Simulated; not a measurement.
# The gap of SnS2 (P-3m1): a ladder of methods and an error budget

Wanted: the gap of SnS2 (P-3m1) by functionals, hybrids and G0W0, carried to the basis limit, with what remains uncertain.

Main program and level: unnamed code; density functionals, hybrids, G0W0, plane waves, PAW.

**1. The starting structure**

Symmetry: P-3m1, No. 164, trigonal system. The conventional cell has a = 3.646 Å, b = 3.646 Å, c = 5.893 Å, α = 90.00°, β = 90.00°, γ = 120.00°. Nearest to Sn lie 6 S at 2.58 Å. S has 3 Sn at 2.58 Å nearest. Farther neighbours and most contacts between anions are not listed.

Geometry: measured lattice cell, ions relaxed with PBE; the structure entry is the Materials Project's. The runs that relaxed it are not among those shown. The default PAW set here is soft_2. Its files were made with PBE.

**2. PBE bands**

The cheap functional maps the bands first; the places of the edges decide which points the dearer methods must see.

This step: DFT, PBE, plane waves, PAW.

input.yaml reads:

```yaml
crystal:
  lattice:
    - [3.6456, 0.0, 0.0]
    - [-1.8228, 3.157182, 0.0]
    - [0.0, 0.0, 5.8934]
  atoms:
    - { symbol: Sn, position: [0.0, 0.0, 0.0] }
    - { symbol: S, position: [0.3333333333, 0.6666666667, 0.252241485] }
    - { symbol: S, position: [0.6666666667, 0.3333333333, 0.747758515] }
kpoints:
  mp_grid: { grid: [12, 12, 4] }
  band_path:
    path:
      - [[0.0, 0.0, 0.0], [0.50000001, -2.0e-08, 0.0], [0.33333334, 0.33333331, 0.0], [0.0, 0.0, 0.0], [0.0, 0.0, 0.5], [0.50000001, -2.0e-08, 0.5], [0.33333334, 0.33333331, 0.5], [0.0, 0.0, 0.5]]
      - [[0.50000001, -2.0e-08, 0.5], [0.50000001, -2.0e-08, 0.0]]
      - [[0.33333334, 0.33333331, 0.5], [0.33333334, 0.33333331, 0.0]]
    npoints: 10
hamiltonian:
  xc: pbe
scf:
  occupations: { method: fermi_dirac, width: 0.02 }
  n_extra_bands: 5
output:
  eigenvalues: true
  write_density: true
  write_potential: true
  elf: true
  volumetric_format: npy
```

Run with:

```
$ dft run input.yaml --threads 3 --pin off --max-ram 92160MiB --backend cuda --events-out ev --progress --plain --runs-dir out --devices 1 --max-vram 13GiB
```

Numbers of over 12 decimals in the logs are rounded to 6 here.

Output:

```text
scf.n_extra_bands = 5 over 13 filled bands (N_el = 26.0): the run solves 18 bands
GPUs: using 1 of 1 available (devices: 1).
Engine: dft, x86_64-unknown-linux-gnu
Pseudopotentials: kind: paw
Pseudopotential: Sn, paw, valence charge 14, recommended cutoff 420 eV (normal), Sn.paw
Pseudopotential: S, paw, valence charge 6, recommended cutoff 420 eV (normal), S.paw
Functional definition: PBE
  parameter kappa = 0.804
  parameter beta = 0.066725
  exchange = pbe_x(kappa = kappa, mu = beta*pi^2/3)
  correlation = pbe_c(beta = beta)
device memory: the entry about to start is reckoned to put 2.3 GiB on a device that reports 43.5 GiB free (of which the cap on the GPU budget leaves the run 13.0 GiB)
GPU FFT provider: cuFFT
GPU libraries: cuBLAS 13.8.2, cuFFT 12.4.0, cuSOLVER 12.3.4
Crystal: 3 atoms, lattice volume = 67.832 Å³
Basis set: ecut = 420 eV, 1315 PW (Γ)
Bands: 18, of which v1, the nominal top of the filled ones, is band 13 counted from 1 (12 counted from 0)
Symmetry: 12 space group operations
Space group: P-3m1 (ITA 164), of the structure as read, at distance tolerance 4.1e-5 Å
k-points: 69 of 576
Non-local potential: Sn, projectors of the file, l = 0: 2, l = 1: 2, l = 2: 2, l = 3: 2
Non-local potential: S, projectors of the file, l = 0: 2, l = 1: 2, l = 2: 2
PAW form: soft (Blöchl's): semilocal exchange-correlation on the pseudo side does not see the compensation charge
PAW one-centre angular grid: Sn, 590 points (default); XC on 64 Gauss nodes
PAW one-centre angular grid: S, 110 points (default); XC on 64 Gauss nodes
Initial density: superposition of atomic densities (neutral atoms: chi_scale 0, normalization atom), corrected by the library's trained network
Initial wavefunctions: pseudopotential atomic-orbital guess
GPU buffer pool allocated for 25000 grid points (all kernels)
GPU transforms: local potential and band sums: pruned to the plane-wave sphere, on 25×25×40
Functional: x = pbe(κ = 0.804, μ = 0.219515), c = pbe(β = 0.066725)
SCF iter   1: F=—  HF=-7829.414967 eV  |F-HF|=—  |Δ(HF+E_count)|=         —  Δρ=1.15e-3  dr2=6.42e-4  ethr=1.77e-3  ⟨swp⟩=7.1  Hψ=7705  notcnv=0
preconditioner: auto → Resta (q_TF=auto, 2.325 Å⁻¹)  ε∞=2.9  [insulator: Δε(μ)=1.426 eV  Ē_g=16.525 eV  σ=0.020 eV  W_gap=1.00  n_scr=22 (ndim 8)  ℏωp=23.0 eV  f_vac=0.022  D(μ)=0.00/eV (n_scr^D=0)  ε∞_Penn≈2.9]
SCF iter   2: F=—  HF=-7829.414574 eV  |F-HF|=—  |Δ(HF+E_count)|=   3.92e-4  Δρ=6.21e-4  dr2=2.68e-4  ethr=2.47e-6  ⟨swp⟩=2.0  Hψ=2763  notcnv=0  defer=24
SCF iter   3: F=—  HF=-7829.414730 eV  |F-HF|=—  |Δ(HF+E_count)|=   1.56e-4  Δρ=3.57e-4  dr2=5.19e-5  ethr=1.03e-6  ⟨swp⟩=2.0  Hψ=2300  notcnv=0  defer=24
SCF iter   4: F=—  HF=-7829.414711 eV  |F-HF|=—  |Δ(HF+E_count)|=   1.96e-5  Δρ=1.53e-4  dr2=1.10e-5  ethr=2.00e-7  ⟨swp⟩=2.0  Hψ=1521  notcnv=0  defer=24
SCF iter   5: F=—  HF=-7829.414707 eV  |F-HF|=—  |Δ(HF+E_count)|=   3.41e-6  Δρ=2.29e-5  dr2=7.72e-7  ethr=4.24e-8  ⟨swp⟩=2.0  Hψ=2070  notcnv=0  defer=24
SCF iter   6: F=-7829.414707 eV  HF=-7829.414707 eV  |F-HF|=1.59e-8  |Δ(HF+E_count)|=   1.59e-7  Δρ=7.03e-6  dr2=3.17e-8  ethr=3.85e-10  ⟨swp⟩=4.9  Hψ=4567  notcnv=0
SCF 1 converged in 6 iterations: F = -7829.414707 eV  dr2 = 3.17e-8
[...]
device memory: the entry about to start is reckoned to put 1.7 GiB on a device that reports 43.8 GiB free (of which the cap on the GPU budget leaves the run 13.0 GiB)
NSCF: frozen V_eff on 93 k-points, pencils in batches of 32, up to order 80
SCF converged after 6 iterations
Free energy (F): -7829.414707 eV
Harris-Foulkes:  -7829.414707 eV  (|F-HF|=1.59e-8)
Internal energy: -7829.414707 eV  (E = F + TS)
E sigma→0 (E₀):  -7829.414707 eV
Fermi energy:    7.261493 eV
--- Per-component energies (eV) ---
  E_band       = -118.147647
  E_kinetic    = 400.916728
  E_local      = -1575.098490  (includes V_loc(G=0)·N_el)
  E_nonlocal   = 27.068056
  E_hartree    = 836.470361
  E_xc         = -574.896001
  E_vxc        = -269.009336  (∫ρ·V_xc dr)
  E_paw        = -5343.264032  (= ΣΔE_a)
  E_vpaw       = -374.968596  (= ΣTr[D̂ρ^β])
  E_aug_tail   = 0.000003  (compensation charges beyond the density's cutoff)
  E_ewald      = -1600.611332
  E_smearing   = -0.000000  (= −TS)
  E_closure    = -0.000000  (closes the sum)
  Σ components = -7829.414707   (vs F -7829.414707, Δ=0.00e0)
--- Band table (eV; the first three rows and the last of 69) ---
  k-point 0: bands = [... 9 lower, 5.9439, 6.2043, 6.2043, 6.5233, 8.4547, 10.2346, 11.9961, 11.9961, ... 1 higher]
  k-point 1: bands = [... 9 lower, 5.8887, 5.8887, 6.2849, 6.2849, 9.1683, 10.2744, 11.8603, 11.8603, ... 1 higher]
  k-point 2: bands = [... 9 lower, 5.8502, 5.8502, 6.3492, 6.3492, 9.6539, 10.3025, 11.7331, 11.7331, ... 1 higher]
  k-point 68: bands = [... 9 lower, 2.4935, 2.9738, 6.1859, 6.1859, 9.5303, 11.8045, 11.8045, 13.5501, ... 1 higher]
```

It took 8.5 s on 1 × NVIDIA H100 80GB HBM3 (shared by 6 runs) with 3 threads of AMD EPYC 7R13 (Zen 3), shared host; peak memory 0.92 GiB.

The column dr2 measures how far the density is from self-consistency, as an energy; F and HF (Harris–Foulkes) agree once it is small.

Numbers from this step:

* filled bands: 13
* gap: 1.382 eV
* valence top at: k = (0.067, 0.067, 0.000)
* conduction bottom at: k = (0.500, 0.000, 0.350)
* least direct gap: 1.885 eV

The gap is indirect, with the least direct gap 0.50 eV higher.

Electronic bands along the path, in eV, zero at the top of the highest nominally filled band:

```csv
point,band 10,band 11,band 12,band 13,band 14,band 15,band 16,band 17
Γ,-0.61,-0.35,-0.35,-0.03,1.90,3.68,5.45,5.45
halfway,-2.17,-1.81,-0.21,-0.14,2.58,4.66,6.12,6.25
M,-2.77,-2.50,-1.08,-0.29,1.71,4.45,5.88,6.04
halfway,-3.13,-2.71,-1.19,-1.12,2.04,5.75,6.08,6.69
K,-3.53,-3.19,-1.45,-1.45,1.94,6.84,6.84,7.69
halfway,-3.25,-1.27,-1.16,-0.17,2.73,5.68,5.73,6.40
Γ,-0.61,-0.35,-0.35,-0.03,1.90,3.68,5.45,5.45
halfway,-0.66,-0.66,-0.27,-0.27,2.62,3.72,5.31,5.31
A,-0.70,-0.70,-0.20,-0.20,3.10,3.75,5.18,5.18
halfway,-1.66,-1.63,-1.33,-0.40,2.31,5.13,6.24,6.38
L,-2.33,-1.82,-0.75,-0.65,1.44,4.64,5.47,6.34
halfway,-3.39,-2.58,-0.58,-0.41,2.31,5.10,5.83,6.25
H,-4.06,-3.58,-0.36,-0.36,2.98,5.25,5.25,7.00
halfway,-2.58,-1.76,-0.87,-0.76,2.72,5.34,6.31,6.32
A,-0.70,-0.70,-0.20,-0.20,3.10,3.75,5.18,5.18
jump to L,-2.33,-1.82,-0.75,-0.65,1.44,4.64,5.47,6.34
halfway,-2.42,-2.37,-0.74,-0.47,1.43,4.55,6.19,6.42
M,-2.77,-2.50,-1.08,-0.29,1.71,4.45,5.88,6.04
jump to H,-4.06,-3.58,-0.36,-0.36,2.98,5.25,5.25,7.00
halfway,-3.83,-3.39,-0.89,-0.89,2.43,5.99,5.99,7.37
K,-3.53,-3.19,-1.45,-1.45,1.94,6.84,6.84,7.69
```

ELF in the ac plane at fractional y = 0.000, with atoms of Sn within 0.2 Å of it. It is the smooth field of the valence electrons, not physical close to the nuclei.

Ten even steps from '0' (0.00) to '9' (0.76), each cell a mean:
```
00133322233310
01233444443321
33334666664333
33346888876333
22357899986422
11247999986321
00146899986310
00135899875200
00013566542100
00001122210000
00000000000000
00000111110000
00012455432000
00025788864100
00136899986210
11247999986311
22357999986422
22346899886432
33335777765333
12333454543321
00133322233310
00133211223200
```
Columns run along a (3.6 Å), rows up along c (5.9 Å). Atoms in or near the plane, at fractional coordinates: Sn at (0.00, 0.00).

Electrostatic potential energy in the ac plane at fractional y = 0.000, with atoms of Sn within 0.2 Å of it. With pseudopotentials it is smooth inside the atoms' cores, unlike the true potential.

Values in eV, 22 rows by 14 columns, each cell a mean:
```
 25  23   2 -11  -3   5   8   9   8   4  -5 -10   9  24
 13   5  -8  -9   1   6   8   9   8   5  -1 -10  -6   8
 -9 -11  -9  -1   4   7   8   8   8   7   4  -4 -10 -10
 -5  -3   1   5   7   7   7   7   7   7   7   4   0  -4
  4   5   7   8   8   7   6   5   6   7   8   8   6   5
  9   9   9  10   9   7   6   5   6   8   9  10   9   9
 11  11  11  11  10   9   7   7   8   9  10  11  11  11
 12  12  12  11  11  10   9   9   9  10  11  11  12  12
 12  12  12  12  12  11  11  11  11  11  12  12  12  12
 12  12  12  12  12  12  12  12  12  12  12  12  12  12
 12  13  13  12  12  12  12  12  12  12  12  13  13  13
 12  12  12  12  12  12  12  12  12  12  12  12  12  12
 12  12  12  12  12  12  11  11  11  12  12  12  12  12
 12  12  12  12  11  11  10  10  10  11  11  12  12  12
 11  11  11  11  10   9   8   7   8   9  10  11  11  11
  9  10  10  10   9   8   6   6   7   8   9  10  10  10
  6   7   8   8   8   7   6   5   6   8   8   8   7   6
 -3  -1   3   6   7   7   7   6   7   7   7   5   2  -1
-11 -11  -7   1   5   7   8   8   8   7   5  -1  -8 -11
  6  -1 -10  -7   2   7   8   9   8   6   0 -10  -9   1
 25  20   0 -11  -2   6   8   9   8   4  -4 -11   6  23
 25  25   7 -11  -4   5   8   9   8   3  -7  -9  14  25
```
Columns run along a (3.6 Å; values clipped at the 3rd and 97th percentile), rows up along c (5.9 Å). Atoms in or near the plane, at fractional coordinates: Sn at (0.00, 0.00).

**3. LDA**

Another semilocal functional, at almost no cost, to see the spread among them.

This step: DFT, LDA, plane waves, PAW.

input.yaml reads:

```yaml
crystal:
  lattice:
    - [3.6456, 0.0, 0.0]
    - [-1.8228, 3.157182, 0.0]
    - [0.0, 0.0, 5.8934]
  atoms:
    - { symbol: Sn, position: [0.0, 0.0, 0.0] }
    - { symbol: S, position: [0.3333333333, 0.6666666667, 0.252241485] }
    - { symbol: S, position: [0.6666666667, 0.3333333333, 0.747758515] }
kpoints:
  mp_grid: { grid: [12, 12, 4] }
  band_path:
    path:
      - [0.0, 0.0, 0.0]
      - [0.50000001, -2.0e-08, 0.0]
      - [0.33333334, 0.33333331, 0.0]
      - [0.0, 0.0, 0.5]
      - [0.50000001, -2.0e-08, 0.5]
      - [0.33333334, 0.33333331, 0.5]
      - [0.066666668, 0.066666662, 0.0]
      - [0.50000001, -2.0e-08, 0.35]
      - [0.0, 0.4166666667, 0.25]
    npoints: 1
hamiltonian:
  xc: lda
scf:
  occupations: { method: fixed }
  n_extra_bands: 5
output:
  eigenvalues: true
```

Output:

```text
[...]
GPUs: using 1 of 1 available (devices: 1).
[...]
GPU FFT provider: cuFFT
GPU libraries: cuBLAS 13.8.2, cuFFT 12.4.0, cuSOLVER 12.3.4
Crystal: 3 atoms, lattice volume = 67.832 Å³
Basis set: ecut = 420 eV, 1315 PW (Γ)
Bands: 18, of which v1, the nominal top of the filled ones, is band 13 counted from 1 (12 counted from 0)
Symmetry: 12 space group operations
[...]
k-points: 69 of 576
[...]
--- Band table (eV; the first three rows and the last of 69) ---
  k-point 0: bands = [... 9 lower, 5.7056, 5.9874, 5.9874, 6.3035, 7.9869, 9.8042, 11.6071, 11.6071, ... 1 higher]
  k-point 1: bands = [... 9 lower, 5.6508, 5.6508, 6.0698, 6.0698, 8.7570, 9.8429, 11.4684, 11.4684, ... 1 higher]
  k-point 2: bands = [... 9 lower, 5.6120, 5.6120, 6.1366, 6.1366, 9.2619, 9.8661, 11.3382, 11.3382, ... 1 higher]
  k-point 68: bands = [... 9 lower, 2.2046, 2.6751, 5.9636, 5.9636, 9.1791, 11.3880, 11.3880, 13.1274, ... 1 higher]
[key lines of the parts left out:]
SCF converged after 6 iterations
Free energy (F): -7619.787961 eV
Fermi energy:    6.331917 eV
```

Run time: 5.5 s. Hardware: 1 × NVIDIA H100 80GB HBM3 (shared by 6 runs) with 3 threads; peak memory 0.89 GiB.

Numbers from this step:

```yaml
gap: 1.193 eV
valence_top_at: k = (0.067, 0.067, 0.000)
conduction_bottom_at: k = (0.500, 0.000, 0.350)
least_direct_gap: 1.683 eV
```

The gap stands −0.19 eV against PBE.

**4. PBEsol**

This step: DFT, PBEsol, plane waves, PAW.

Changes to input.yaml since step 3:

```diff
@@ -24,3 +24,3 @@
 hamiltonian:
-  xc: lda
+  xc: pbesol
 scf:
@@ -30 +30,5 @@
   eigenvalues: true
+  write_density: true
+  write_potential: true
+  elf: true
+  volumetric_format: npy
```

Output:

```text
[...]
GPUs: using 1 of 1 available (devices: 1).
[...]
GPU FFT provider: cuFFT
GPU libraries: cuBLAS 13.8.2, cuFFT 12.4.0, cuSOLVER 12.3.4
Crystal: 3 atoms, lattice volume = 67.832 Å³
Basis set: ecut = 420 eV, 1315 PW (Γ)
Bands: 18, of which v1, the nominal top of the filled ones, is band 13 counted from 1 (12 counted from 0)
Symmetry: 12 space group operations
[...]
k-points: 69 of 576
[...]
--- Band table (eV; the first three rows and the last of 69) ---
  k-point 0: bands = [... 9 lower, 5.8612, 6.1286, 6.1286, 6.4504, 8.2756, 10.0159, 11.8306, 11.8306, ... 1 higher]
  k-point 1: bands = [... 9 lower, 5.8061, 5.8061, 6.2102, 6.2102, 9.0166, 10.0571, 11.6929, 11.6929, ... 1 higher]
  k-point 2: bands = [... 9 lower, 5.7675, 5.7675, 6.2758, 6.2758, 9.5129, 10.0842, 11.5637, 11.5637, ... 1 higher]
  k-point 68: bands = [... 9 lower, 2.3561, 2.8410, 6.1060, 6.1060, 9.4137, 11.6125, 11.6125, 13.3771, ... 1 higher]
[key lines of the parts left out:]
SCF converged after 6 iterations
Free energy (F): -7720.828410 eV
Fermi energy:    6.476439 eV
```

Run time: 4.3 s. Hardware: 1 × NVIDIA H100 80GB HBM3 (shared by 6 runs) with 3 threads; peak memory 0.92 GiB; 5.5 s of CPU time.

This step gave:

- gap: 1.290 eV
- valence top at: k = (0.067, 0.067, 0.000)
- conduction bottom at: k = (0.500, 0.000, 0.350)
- least direct gap: 1.801 eV

The gap stands −0.09 eV against PBE.

**5. PBE+SOC**

Spin-orbit coupling can split or shift the edges; a non-collinear run measures by how much.

This step: DFT, PBE with spin-orbit coupling, plane waves, PAW.

Changes to input.yaml since step 4:

```diff
@@ -24,11 +24,10 @@
 hamiltonian:
-  xc: pbesol
+  xc: pbe
 scf:
   occupations: { method: fixed }
-  n_extra_bands: 5
+  n_extra_bands: 10
+magnetization:
+  noncollinear: true
+  spin_orbit: true
 output:
   eigenvalues: true
-  write_density: true
-  write_potential: true
-  elf: true
-  volumetric_format: npy
```

Output:

```text
[...]
GPUs: using 1 of 1 available (devices: 1).
[...]
non-collinear run that drives no moment, with spin-orbit: no starting moment large enough to seed its density (crystal.atoms[].spin), no starting occupations that ask for one, no magnetisation constraint and no magnetic field, so the semilocal B_xc is pinned to zero
[...]
GPU FFT provider: cuFFT
[...]
k-point 0: bands = [... 22 lower, 6.2261, 6.2261, 6.5296, 6.5296, 8.4572, 8.4572, 10.1994, 10.1994, ... 6 higher]
  k-point 1: bands = [... 22 lower, 6.2592, 6.2592, 6.3084, 6.3084, 9.1702, 9.1702, 10.2341, 10.2341, ... 6 higher]
  k-point 2: bands = [... 22 lower, 6.3248, 6.3248, 6.3714, 6.3714, 9.6568, 9.6568, 10.2543, 10.2543, ... 6 higher]
  k-point 68: bands = [... 22 lower, 6.1761, 6.1761, 6.1921, 6.1921, 9.5318, 9.5318, 11.6850, 11.6850, ... 6 higher]
[key lines of the parts left out:]
SCF converged after 8 iterations
Magnetization: |M| = 0.0000 μB,  M = (+0.0000, +0.0000, +0.0000) μB
Free energy (F): -7831.562684 eV
Fermi energy:    6.550963 eV
```

It took 14 s on 1 × NVIDIA H100 80GB HBM3 (shared by 6 runs) with 3 threads; peak memory 0.95 GiB; 32 s of CPU time.

Numbers from this step:

* gap: 1.382 eV
* valence top at: k = (0.067, 0.067, 0.000)
* conduction bottom at: k = (0.500, 0.000, 0.350)
* least direct gap: 1.887 eV

The gap is that of PBE.

**6. HSE06**

The screened hybrid is the usual rung above semilocal functionals: a quarter of exact exchange, cut off beyond a few ångström.

This step: DFT, HSE06, plane waves, PAW.

Changes to input.yaml since step 5:

```diff
@@ -10,3 +10,3 @@
 kpoints:
-  mp_grid: { grid: [12, 12, 4] }
+  mp_grid: { grid: [6, 6, 4] }
   band_path:
@@ -24,9 +24,6 @@
 hamiltonian:
-  xc: pbe
+  xc: hse06
 scf:
   occupations: { method: fixed }
-  n_extra_bands: 10
-magnetization:
-  noncollinear: true
-  spin_orbit: true
+  n_extra_bands: 5
 output:
```

Output:

```text
[...]
GPUs: using 1 of 1 available (devices: 1).
[...]
davidson cushion auto → on  (no smearing: the cushion is to keep the highest requested band from converging to the state above it; pin scf.eigensolver.cushion to override)
[...]
GPU FFT provider: cuFFT
GPU libraries: cuBLAS 13.8.2, cuFFT 12.4.0, cuSOLVER 12.3.4
Crystal: 3 atoms, lattice volume = 67.832 Å³
Basis set: ecut = 420 eV, 1315 PW (Γ)
[...]
Fermi energy:    5.883915 eV
[...]
--- Band table (eV; the first three rows and the last of 24) ---
  k-point 0: bands = [... 9 lower, 5.3015, 5.6092, 5.6092, 5.8839, 8.7837, 10.5701, 12.4915, 12.4915, ... 1 higher]
  k-point 1: bands = [... 9 lower, 5.2411, 5.2411, 5.6951, 5.6951, 9.5011, 10.6157, 12.3405, 12.3405, ... 1 higher]
  k-point 2: bands = [... 9 lower, 5.1980, 5.1980, 5.7641, 5.7641, 10.0375, 10.6461, 12.1999, 12.1999, ... 1 higher]
  k-point 23: bands = [... 9 lower, 1.5142, 2.0615, 5.5426, 5.5426, 9.9386, 12.2495, 12.2495, 14.1700, ... 1 higher]
[key lines of the parts left out:]
Free energy (F): -7834.637971 eV
```

The job ended after 35 s (1 × NVIDIA H100 80GB HBM3 (shared by 6 runs) with 3 threads; peak memory 1.2 GiB; 41 s of CPU time).

Numbers from this step:

| Property | Result |
| --- | --- |
| gap | 2.243 eV |
| valence top at | k = (0.067, 0.067, 0.000) |
| conduction bottom at | k = (0.500, 0.000, 0.350) |
| least direct gap | 2.729 eV |

The gap stands +0.86 eV against PBE.

**7. PBE0**

PBE0 differs from HSE06 by long-range exchange, so the pair shows what that tail is worth.

This step: DFT, PBE0, plane waves, PAW.

Changes to input.yaml since step 6:

```diff
@@ -24,3 +24,3 @@
 hamiltonian:
-  xc: hse06
+  xc: pbe0
 scf:
@@ -30 +30,5 @@
   eigenvalues: true
+  write_density: true
+  write_potential: true
+  elf: true
+  volumetric_format: npy
```

Output:

```text
[...]
GPUs: using 1 of 1 available (devices: 1).
[...]
GPU FFT provider: cuFFT
GPU libraries: cuBLAS 13.8.2, cuFFT 12.4.0, cuSOLVER 12.3.4
Crystal: 3 atoms, lattice volume = 67.832 Å³
Basis set: ecut = 420 eV, 1315 PW (Γ)
Bands: 18, of which v1, the nominal top of the filled ones, is band 13 counted from 1 (12 counted from 0)
Symmetry: 12 space group operations
[...]
k-points: 24 of 144
[...]
Fermi energy:    5.514931 eV
[...]
--- Band table (eV; the first three rows and the last of 24) ---
  k-point 0: bands = [... 9 lower, 4.9318, 5.2470, 5.2470, 5.5149, 9.0852, 10.9034, 12.8568, 12.8568, ... 1 higher]
  k-point 1: bands = [... 9 lower, 4.8684, 4.8684, 5.3353, 5.3353, 9.8221, 10.9496, 12.7032, 12.7032, ... 1 higher]
  k-point 2: bands = [... 9 lower, 4.8231, 4.8231, 5.4061, 5.4061, 10.3785, 10.9793, 12.5602, 12.5602, ... 1 higher]
  k-point 23: bands = [... 9 lower, 1.0899, 1.6460, 5.1715, 5.1715, 10.3149, 12.6011, 12.6011, 14.5455, ... 1 higher]
[key lines of the parts left out:]
Free energy (F): -7834.275298 eV
```

Elapsed: 21 s, on 1 × NVIDIA H100 80GB HBM3 (shared by 6 runs) with 3 threads; peak memory 1.2 GiB; 25 s of CPU time.

This step gave:

```
gap                  : 2.936 eV
valence top at       : k = (0.067, 0.067, 0.000)
conduction bottom at : k = (0.500, 0.000, 0.350)
least direct gap     : 3.429 eV
```

The gap stands +1.55 eV against PBE.

(Continued in part 2 of 3.)

[Paths, hosts, dates, memory and timing lines, banners, echoed tables and standing remarks are left out of the program output.]

[Logs are printed without paths, hosts, clocks, repeated set-up lines and the standing remarks that a program may print on its own settings, such as how far it seeks lower states.]

[Runs of the session that timed out or met a known fault of the program may be left out.]

[Cells called generated may have been cut or substituted from an entry of the Crystallography Open Database or the Materials Project.]

[Hosts, paths, dates, database ids (printed as entryN), source tags and the programs' standing remarks are cut or masked in the printed files.]
